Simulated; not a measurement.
# Phonons of MoSe2 (P6_3/mmc) against volume

Aim: how do the optical modes of MoSe2 (P6_3/mmc) move with volume?

Main program and level: unnamed code; DFT PBE+D3(BJ), scalar-relativistic, plane waves, PAW; PAW set soft_1.

This is a report of a sequence of runs, with most program output left out.

The database entry behind the starting cell has ideal inner coordinates that were not refined, so it need not match the best structure at ambient conditions.

## 1. Starting point

It takes space group P6_3/mmc (No. 194, hexagonal). The conventional cell has a = 3.288 Å, b = 3.288 Å, c = 12.900 Å, α = 90.00°, β = 90.00°, γ = 120.00°. Nearest to Se lie 3 Mo at 2.49 Å. Mo has 6 Se at 2.49 Å nearest. Farther neighbours and most contacts between anions are not listed.

## 2. A rough relaxation first

The start is far from rest, so a relaxation with loose tolerances brings it close first.

The input, input.yaml:

```yaml
crystal:
  lattice:
    - [3.288, 0.0, 0.0]
    - [-1.644, 2.8474915276, 0.0]
    - [0.0, 0.0, 12.9]
  atoms:
    - { symbol: Se, position: [0.33333333, 0.66666667, 0.625] }
    - { symbol: Se, position: [0.66666667, 0.33333333, 0.125] }
    - { symbol: Se, position: [0.33333333, 0.66666667, 0.875] }
    - { symbol: Se, position: [0.66666667, 0.33333333, 0.375] }
    - { symbol: Mo, position: [0.33333333, 0.66666667, 0.25] }
    - { symbol: Mo, position: [0.66666667, 0.33333333, 0.75] }
kpoints:
  mp_grid: { grid: [9, 9, 2] }
hamiltonian:
  xc: pbe
  dispersion: d3bj
  pseudopotentials: { kind: paw, paw: { folder: soft_1 } }
scf:
  occupations: { method: gaussian, width: 0.1 }
output:
  forces: true
  stress: true
  eigenvalues: true
relax:
  adjacent_minimum: "off"
  f_tol: 0.05
  max_steps: 80
  cell: { stress_tol: 0.5 }
```

Command:

```console
> dft run input.yaml --threads 4 --pin off --max-ram 16384MiB --backend cpu --events-out ev --progress --plain --runs-dir out
```

Run time: 13 s. Hardware: 4 threads of Intel Xeon Platinum 8488C (Sapphire Rapids), shared host; peak memory 0.58 GiB; 47 s of CPU time.

Step by step:

```tsv
step	energy less that of the first step (eV)	largest force component (eV/Å)	pressure (GPa)	volume (Å³)
1	0.0000	1.0992	4.23	120.78
2	0.1409	1.1824	-1.11	112.09
3	-0.1341	0.0943	-0.68	118.95
4	-0.1356	0.0059	-0.03	118.32
5*	-0.1352	0.0057	-0.03	118.32
```

Relaxation steps marked * repeat the geometry before them on a plane-wave basis chosen anew for their cell, so energy and pressure can jump there. Relaxation step 2 was tried and not accepted.

The run keeps the 24 symmetry operations that it works with, so distortions that break them were not tested.

```tsv
conventional cell, symmetrised	before	after	change
a (Å)	3.288	3.278	-0.3 %
b (Å)	3.288	3.278	-0.3 %
c (Å)	12.900	12.717	-1.4 %
volume (Å³/atom)	20.13	19.72	-2.0 %
```

The atoms that moved most (Å, as changes of fractional coordinates times the final cell):

```tsv
atom	dx	dy	dz	length
Se4	0.000	0.000	0.084	0.084
Se2	0.000	0.000	-0.084	0.084
Se1	0.000	0.000	-0.084	0.084
Se3	0.000	0.000	0.084	0.084
```

This step gave:

```yaml
pressure: -0.02990 GPa
gap_on_the_k_mesh: 0.8452 eV
volume_per_atom: 19.72 Å³
```

In this step the volume went from 20.13 to 19.72 Å³/atom.

## 3. Bringing the structure to rest

Harmonic phonons are second derivatives at a point where the forces vanish, and they are wanted at zero stress, so atoms and cell are relaxed first.

The input, input.yaml:

```yaml
crystal:
  lattice:
    - [3.2776440226, 0.0, 0.0]
    - [-1.6388220113, 2.8385229881, 0.0]
    - [0.0, 0.0, 12.71736528]
  atoms:
    - { symbol: Se, position: [0.3333333333, 0.6666666667, 0.6183831331] }
    - { symbol: Se, position: [0.6666666667, 0.3333333333, 0.1183831331] }
    - { symbol: Se, position: [0.3333333333, 0.6666666667, 0.8816168669] }
    - { symbol: Se, position: [0.6666666667, 0.3333333333, 0.3816168669] }
    - { symbol: Mo, position: [0.3333333333, 0.6666666667, 0.25] }
    - { symbol: Mo, position: [0.6666666667, 0.3333333333, 0.75] }
kpoints:
  mp_grid: { grid: [9, 9, 2] }
hamiltonian:
  xc: pbe
  dispersion: d3bj
  pseudopotentials: { kind: paw, paw: { folder: soft_1 } }
scf:
  occupations: { method: gaussian, width: 0.02 }
output:
  forces: true
  stress: true
  eigenvalues: true
  write_density: true
  write_potential: true
  elf: true
  volumetric_format: npy
relax:
  adjacent_minimum: "off"
  f_tol: 0.005
  max_steps: 80
  cell: { stress_tol: 0.05 }
```

The job ended after 9.9 s (4 threads; peak memory 0.59 GiB).

Relaxation path:

```tsv
step	energy less that of the first step (eV)	largest force component (eV/Å)	pressure (GPa)	volume (Å³)
1	0.0000	0.0056	-0.03	118.32
2	0.0000	0.0086	0.04	118.46
3	0.0000	0.0012	0.00	118.37
4*	0.0000	0.0012	0.00	118.37
```

Relaxation steps marked * repeat the geometry before them on a plane-wave basis chosen anew for their cell, so energy and pressure can jump there.

Forces are held to the 24 operations that the run works with; a distortion that breaks them can't arise in this run.

```tsv
conventional cell, symmetrised	before	after	change
a (Å)	3.278	3.277	-0.0 %
b (Å)	3.278	3.277	-0.0 %
c (Å)	12.717	12.731	+0.1 %
volume (Å³/atom)	19.72	19.73	+0.0 %
```

Final coordinates:

```xyz
6
Lattice="3.2767 0.0000 0.0000 -1.6384 2.8377 0.0000 0.0000 0.0000 12.7306" Properties=species:S:1:pos:R:3 pbc="T T T"
Se    0.0000    1.8918    7.8739
Se    1.6384    0.9459    1.5086
Se    0.0000    1.8918   11.2220
Se    1.6384    0.9459    4.8567
Mo    0.0000    1.8918    3.1826
Mo    1.6384    0.9459    9.5479
```

Numbers from this step:

| Item | Value |
| --- | --- |
| pressure | 0.004127 GPa |
| gap on the k-mesh | 0.8513 eV |
| volume per atom | 19.73 Å³ |

Electrostatic potential energy in the ac plane at fractional y = 0.333, with atoms of Se and Mo within 0.2 Å of it. With pseudopotentials it is smooth inside the atoms' cores, unlike the true potential.

Values in eV, 24 rows by 14 columns, each cell a mean:
```
 16  15  15  15  15  16  16  16  16  16  16  16  16  16
 12  10   9   9  11  13  14  15  16  16  16  16  15  14
  8   4   1   2   5  10  13  14  15  15  15  15  14  12
  9   7   6   6   8  10  11  10   9   8   8   9  10  11
 10  12  12  12  11   7  -1 -13 -23 -27 -25 -19  -7   3
  6  11  13  12   9  -2 -22 -36 -37 -37 -37 -37 -31 -11
  7  12  13  13  10   1 -16 -31 -37 -37 -37 -35 -25  -6
 10  11  11  11  10   9   5  -1  -8 -12 -10  -5   2   8
  8   5   3   3   6  10  12  12  12  12  12  12  12  11
  9   6   3   4   7  11  13  15  15  16  16  15  14  12
 14  13  12  12  13  14  15  16  16  16  16  16  16  15
 16  16  16  16  16  16  16  16  16  16  16  16  16  16
 16  16  16  16  16  15  14  12  10   9   9  11  13  15
 13  15  16  15  14  10   3  -2  -2   0   0  -3  -1   7
  9  13  15  14  12   3  -5   1  13  16  16   8  -4  -2
 10  12  13  13  11   6  -2  -5   1   6   4  -2  -5   2
  9   8   7   7   8   9   9   6   3   2   2   5   8   9
  4  -1  -4  -3   1   7  10  12  13  13  13  12  11   9
  6   2   0   0   4   8  10  11  11  11  11  11  11   9
 10  10  10  10  10   9   5   0  -3  -3  -3  -2   3   8
 10  13  14  14  11   4  -5  -2   9  13  12   4  -5  -1
 10  14  15  15  12   5  -4  -2   8  13  12   4  -5   0
 14  15  16  16  15  12   8   3   0  -1  -1   1   5  11
 16  16  16  16  16  16  15  15  14  14  14  14  15  16
```
Columns run along a (3.3 Å; values clipped at the 3rd and 97th percentile), rows up along c (12.7 Å). Atoms in or near the plane, at fractional coordinates: Se at (0.67, 0.12), Se at (0.67, 0.38), Mo at (0.67, 0.75).

Valence density in the ac plane at fractional y = 0.333, with atoms of Se and Mo within 0.2 Å of it. It is the smooth field of the valence electrons, not physical close to the nuclei.

Ten steps, logarithmic in the rise over the least value, from '0' (0 e/Å³) to '9' (42 e/Å³), each cell a mean:
```
00000000000000000
00111000000000000
11111110000000001
11111111111111111
11111111234443321
10000112455665532
10000112345555432
11111111122332211
11111111000000001
11111110000000000
00000000000000000
00000000000000000
00000000001111000
00000001234553211
10000012358997421
10000111235765321
11111111111111111
11221111000000001
11111111111111111
11000111122332211
10000112357987421
10000012257886421
00000001122222110
00000000000000000
```
Columns run along a (3.3 Å), rows up along c (12.7 Å). Atoms in or near the plane, at fractional coordinates: Se at (0.67, 0.12), Se at (0.67, 0.38), Mo at (0.67, 0.75).

ELF in the ac plane at fractional y = 0.333, with atoms of Se and Mo within 0.2 Å of it. It is the smooth field of the valence electrons, not physical close to the nuclei.

Ten even steps from '0' (0.04) to '9' (0.85), each cell a mean:
```
23444320000000001
67888764210000124
78888776421112356
77777765322222245
34555432356666432
22332124787567863
22343223677777753
46666543234444323
77887776432112346
78888775321001246
56777643100000013
01222100011111000
20000135789999864
63101479999889998
75213688852113688
74212578875445788
32111235666666665
22333221222222221
22222222344444332
42111357777667776
75223688863124688
74112589875345798
52000368999999998
00000012457776532
```
Columns run along a (3.3 Å), rows up along c (12.7 Å). Atoms in or near the plane, at fractional coordinates: Se at (0.67, 0.12), Se at (0.67, 0.38), Mo at (0.67, 0.75).

In this step the volume went from 19.72 to 19.73 Å³/atom.

## 4. Tight relaxation

A first tight relaxation and response on 9×9×2 k points, not shown, drew a warning on the mesh, so the tight relaxation is repeated on 12×12×3 points.

The input, input.yaml:

```yaml
crystal:
  lattice:
    - [3.276908891, 0.0, 0.0]
    - [-1.6384544455, 2.8378863455, 0.0]
    - [0.0, 0.0, 12.7307478325]
  atoms:
    - { symbol: Se, position: [0.3333333333, 0.6666666667, 0.6185111679] }
    - { symbol: Se, position: [0.6666666667, 0.3333333333, 0.1185111679] }
    - { symbol: Se, position: [0.3333333333, 0.6666666667, 0.8814888321] }
    - { symbol: Se, position: [0.6666666667, 0.3333333333, 0.3814888321] }
    - { symbol: Mo, position: [0.3333333333, 0.6666666667, 0.25] }
    - { symbol: Mo, position: [0.6666666667, 0.3333333333, 0.75] }
kpoints:
  mp_grid: { grid: [12, 12, 3] }
hamiltonian:
  xc: pbe
  dispersion: d3bj
  pseudopotentials: { kind: paw, paw: { folder: soft_1 } }
scf:
  occupations: { method: fixed }
output:
  forces: true
  stress: true
  eigenvalues: true
relax:
  adjacent_minimum: "off"
  f_tol: 0.001
  max_steps: 60
  cell: { stress_tol: 0.01 }
```

Wall time 5.7 s (4 threads); peak memory 0.62 GiB.

Little changed from the start: no atom moved by 0.005 Å and no cell edge by 0.1 %.

Numbers from this step:

| Property | Result |
| --- | --- |
| pressure | -0.003908 GPa |
| gap on the k-mesh | 0.7725 eV |

The largest force component left is 0.19 meV/Å and the pressure is -0.004 GPa, within the tolerances set. The cell now holds 19.73 Å³/atom.

## 5. Modes at rest

The modes at rest are the reference of the series, and the response to a field gives the dielectric tensor and the Born charges.

Edit input.yaml of step 4 so:

```diff
@@ -21,9 +21,7 @@
 output:
-  forces: true
-  stress: true
   eigenvalues: true
-relax:
-  adjacent_minimum: "off"
-  f_tol: 0.001
-  max_steps: 60
-  cell: { stress_tol: 0.01 }
+phonons:
+  method: dfpt
+  dielectric: true
+  rigid_motions: translations
+  raman: true
```

It took 18 min on 4 threads; peak memory 4.2 GiB; 68 min of CPU time.

This step gave:

| Item | Value |
| --- | --- |
| sum-rule residual before enforcement | 1.87e-4 eV/Å² |
| miss of the charge sum rule | 0.03372 e |
| estimated error of the dielectric tensor | 0.09137 |
| estimated error of the Born charges | 0.02692 e |
| point group | 6/mmm |
| highest optical mode at the zone centre (no LO-TO term) | 350.0 cm⁻¹ |
| lowest optical zone-centre mode | 30.09 cm⁻¹ |
| mean high-frequency dielectric constant | 14.33 |
| largest Born charge (third of the trace) | -1.562 e |
| mean static dielectric constant | 14.75 |
| top of the zone-centre spectrum with the field | 350.0 cm⁻¹ |

Without the LO-TO term. Patterns of degenerate modes are one choice out of their space. The modes at Γ (shares of kinetic energy by element, %):

```tsv
mode	frequency (cm⁻¹)	symmetry	Se %	Mo %
1	0.0	acoustic	62	38
2	0.0	acoustic	62	38
3	0.0	acoustic	62	38
4	30.1	E2g	62	38
5	30.1	E2g	62	38
6	51.4	B1g	61	39
7	165.3	E2u	100	0
8	165.3	E2u	100	0
9	167.5	E1g	100	0
10	167.5	E1g	100	0
11	237.9	B2u	100	0
12	244.2	A1g	100	0
13	282.3	E2g	38	62
14	282.3	E2g	38	62
15	282.5	E1u	38	62
16	282.5	E1u	38	62
17	346.2	A2u	38	62
18	350.0	B1g	39	61
```

Displacements in mode 4 (30.1 cm⁻¹), the largest set to 1:
```
Se1  0.13 -1.00  0.00
Se2 -0.13  1.00  0.00
Se3  0.13 -1.00  0.00
Se4 -0.13  1.00  0.00
Mo5 -0.13  1.00  0.00
Mo6  0.13 -1.00  0.00
```

Displacements in mode 18 (350.0 cm⁻¹), the largest set to 1:
```
Se1  0.00  0.00 -0.62
Se2  0.00  0.00  0.62
Se3  0.00  0.00 -0.62
Se4  0.00  0.00  0.62
Mo5  0.00  0.00 -1.00
Mo6  0.00  0.00  1.00
```

Optical modes at the zone centre, without and with the macroscopic field of the longitudinal modes; each column is sorted by frequency, so a row need not hold one and the same mode. Modes with and without the field, by row:

```tsv
rank among optical modes	no field (cm⁻¹)	q along (1, 0, 0) (cm⁻¹)	q along (0, 0, 1) (cm⁻¹)
1	30.1	30.1	30.1
2	30.1	30.1	30.1
3	51.4	51.4	51.4
4	165.3	165.3	165.3
5	165.3	165.3	165.3
6	167.5	167.5	167.5
7	167.5	167.5	167.5
8	237.9	237.9	237.9
9	244.2	244.2	244.2
10	282.3	282.3	282.3
11	282.3	282.3	282.3
12	282.5	282.5	282.5
13	282.5	287.1	282.5
14	346.2	346.2	348.9
15	350	350	350
```

Born charge (rows field, columns displacement) (e), principal values of the symmetric part by kind of site:

```tsv
atom	atoms with these values	low	middle	high	mean
Se1	4	0.55	0.90	0.90	0.78
Mo5	2	-1.80	-1.80	-1.09	-1.56
```

In full for Se1:

```
0.90 0.00 0.00
0.00 0.90 0.00
0.00 0.00 0.55
```

High-frequency dielectric tensor:

```
17.05  0.00  0.00
 0.00 17.05  0.00
 0.00  0.00  8.89
```

Static dielectric tensor (ions relaxed, fixed cell):

```
17.61  0.00  0.00
 0.00 17.61  0.00
 0.00  0.00  9.03
```

Transverse modes. Infrared lines, with heights relative to the strongest:

```tsv
position (cm⁻¹)	lines merged	relative intensity
30	1	0.0
51	1	0.0
165	1	0.0
168	1	0.0
238	1	0.0
244	1	0.0
282	2	100
346	1	19
350	1	0.0
```

Activity x (w_L - w)^4 (n + 1)/w, 532 nm, 300 K; the tensors are static ones, while 532 nm light lies above the computed direct gap, where resonance would change the heights; modes without the macroscopic field alone. Lines of the Raman spectrum (strongest = 100):

```tsv
position (cm⁻¹)	lines merged	relative intensity
30	1	15
51	1	0.0
165	1	0.0
168	1	0.7
238	1	0.0
244	1	100
282	2	8.8
346	1	0.0
350	1	0.0
```

Before it was imposed, the acoustic sum rule was missed by 1.9e-4 eV/Å² and the charge sum rule by 0.034 e. The charge miss is large and points to the mesh or the basis. The lowest optical mode is real, 30.1 cm⁻¹.

## 6. Relaxation of a member: 1.06 times the volume at rest

The cell is set to 1.06 times the volume at rest, and shape and atoms relax at that volume.

The input, input.yaml:

```yaml
crystal:
  lattice:
    - [3.3164279644, 0.0, 0.0]
    - [-1.6582139822, 2.872110867, 0.0]
    - [0.0, 0.0, 13.1749015172]
  atoms:
    - { symbol: Se, position: [0.3333333333, 0.6666666667, 0.6222852496] }
    - { symbol: Se, position: [0.6666666667, 0.3333333333, 0.1222852496] }
    - { symbol: Se, position: [0.3333333333, 0.6666666667, 0.8777147504] }
    - { symbol: Se, position: [0.6666666667, 0.3333333333, 0.3777147504] }
    - { symbol: Mo, position: [0.3333333333, 0.6666666667, 0.25] }
    - { symbol: Mo, position: [0.6666666667, 0.3333333333, 0.75] }
kpoints:
  mp_grid: { grid: [12, 12, 3] }
hamiltonian:
  xc: pbe
  dispersion: d3bj
  pseudopotentials: { kind: paw, paw: { folder: soft_1 } }
scf:
  occupations: { method: gaussian, width: 0.02 }
output:
  forces: true
  stress: true
  eigenvalues: true
relax:
  adjacent_minimum: "off"
  f_tol: 0.001
  max_steps: 60
  cell: { stress_tol: 0.01, fix: [volume] }
```

Wall time 16 s (4 threads); peak memory 0.65 GiB; 61 s of CPU time.

Relaxation path:

```tsv
step	energy less that of the first step (eV)	largest force component (eV/Å)	pressure (GPa)	volume (Å³)
1	0.0000	0.2756	-3.69	125.49
2	0.0005	0.3363	-0.21	125.49
3	-0.0126	0.0348	-2.25	125.49
4	-0.0130	0.0124	-1.89	125.49
5	-0.0131	0.0000	-1.92	125.49
6*	-0.0131	0.0001	-1.92	125.49
```

Relaxation steps marked * repeat the geometry before them on a plane-wave basis chosen anew for their cell, so energy and pressure can jump there. Relaxation step 2 was tried and not accepted.

Forces are held to the 24 operations that the run works with; a distortion that breaks them can't arise in this run.

```tsv
conventional cell, symmetrised	before	after	change
a (Å)	3.316	3.302	-0.4 %
b (Å)	3.316	3.302	-0.4 %
c (Å)	13.175	13.293	+0.9 %
volume (Å³/atom)	20.92	20.92	+0.0 %
```

The atoms that moved most (Å, as changes of fractional coordinates times the final cell):

```tsv
atom	dx	dy	dz	length
Se1	0.000	0.000	0.026	0.026
Se2	0.000	0.000	0.026	0.026
Se4	0.000	0.000	-0.026	0.026
Se3	0.000	0.000	-0.026	0.026
```

The relaxed structure:

```xyz
6
Lattice="3.3017 0.0000 0.0000 -1.6509 2.8594 0.0000 0.0000 0.0000 13.2926" Properties=species:S:1:pos:R:3 pbc="T T T"
Se    0.0000    1.9062    8.2981
Se    1.6509    0.9531    1.6518
Se    0.0000    1.9062   11.6407
Se    1.6509    0.9531    4.9944
Mo    0.0000    1.9062    3.3231
Mo    1.6509    0.9531    9.9694
```

Numbers from this step:

| Quantity | Value |
| --- | --- |
| pressure | -1.918 GPa |
| gap on the k-mesh | 0.9820 eV |
| volume per atom | 20.92 Å³ |

The largest force component left is 0.056 meV/Å, at a pressure of -1.92 GPa.

## 7. Modes of this member: 1.06 times the volume at rest

The zone-centre modes follow for 1.06 times the volume at rest, with the response to a field.

The input, input.yaml:

```yaml
crystal:
  lattice:
    - [3.3017186739, 0.0, 0.0]
    - [-1.6508593369, 2.8593722477, 0.0]
    - [0.0, 0.0, 13.2925524454]
  atoms:
    - { symbol: Se, position: [0.3333333333, 0.6666666667, 0.6242676333] }
    - { symbol: Se, position: [0.6666666667, 0.3333333333, 0.1242676333] }
    - { symbol: Se, position: [0.3333333333, 0.6666666667, 0.8757323667] }
    - { symbol: Se, position: [0.6666666667, 0.3333333333, 0.3757323667] }
    - { symbol: Mo, position: [0.3333333333, 0.6666666667, 0.25] }
    - { symbol: Mo, position: [0.6666666667, 0.3333333333, 0.75] }
kpoints:
  mp_grid: { grid: [12, 12, 3] }
hamiltonian:
  xc: pbe
  dispersion: d3bj
  pseudopotentials: { kind: paw, paw: { folder: soft_1 } }
scf:
  occupations: { method: fixed }
output:
  eigenvalues: true
phonons:
  method: dfpt
  dielectric: true
  rigid_motions: translations
```

The job ended after 2.9 min (4 threads; peak memory 3.3 GiB).

This step gave:

* sum-rule residual before enforcement: 1.37e-4 eV/Å²
* miss of the charge sum rule: 0.03114 e
* estimated error of the dielectric tensor: 0.09852
* estimated error of the Born charges: 0.02600 e
* highest optical mode at the zone centre (no LO-TO term): 345.7 cm⁻¹
* lowest optical zone-centre mode: 20.49 cm⁻¹
* mean high-frequency dielectric constant: 13.24
* largest Born charge (third of the trace): -1.456 e
* mean static dielectric constant: 13.61
* top of the zone-centre spectrum with the field: 345.7 cm⁻¹

Without the LO-TO term. Patterns of degenerate modes are one choice out of their space. The modes at Γ (shares of kinetic energy by element, %):

```tsv
mode	frequency (cm⁻¹)	symmetry	Se %	Mo %
1	0.0	acoustic	62	38
2	0.0	acoustic	62	38
3	0.0	acoustic	62	38
4	20.5	E2g	62	38
5	20.5	E2g	62	38
6	30.1	B1g	62	38
7	163.3	E2u	100	0
8	163.3	E2u	100	0
9	164.3	E1g	100	0
10	164.3	E1g	100	0
11	235.6	B2u	100	0
12	238.2	A1g	100	0
13	279.1	E2g	38	62
14	279.1	E2g	38	62
15	279.1	E1u	38	62
16	279.1	E1u	38	62
17	343.2	A2u	38	62
18	345.7	B1g	38	62
```

Transverse modes. Lines of the infrared spectrum (strongest = 100):

```tsv
position (cm⁻¹)	lines merged	relative intensity
20	1	0.0
30	1	0.0
163	1	0.0
164	1	0.0
236	1	0.0
238	1	0.0
279	2	100
343	1	11
346	1	0.0
```

Without the LO-TO term the lowest optical mode is real, 20.5 cm⁻¹, and the highest lies at 345.7 cm⁻¹.

For the mean high-frequency dielectric constant, step 5 gave 14.3; this run, with volume ratio 1.06, gives 13.2 (-8 %).

(Continued in part 2 of 2.)

[Logs are printed without paths, hosts, clocks, repeated set-up lines and the standing remarks that a program may print on its own settings, such as how far it seeks lower states.]

[Hosts, paths, dates, database ids (printed as entryN), source tags and the programs' standing remarks are cut or masked in the printed files.]
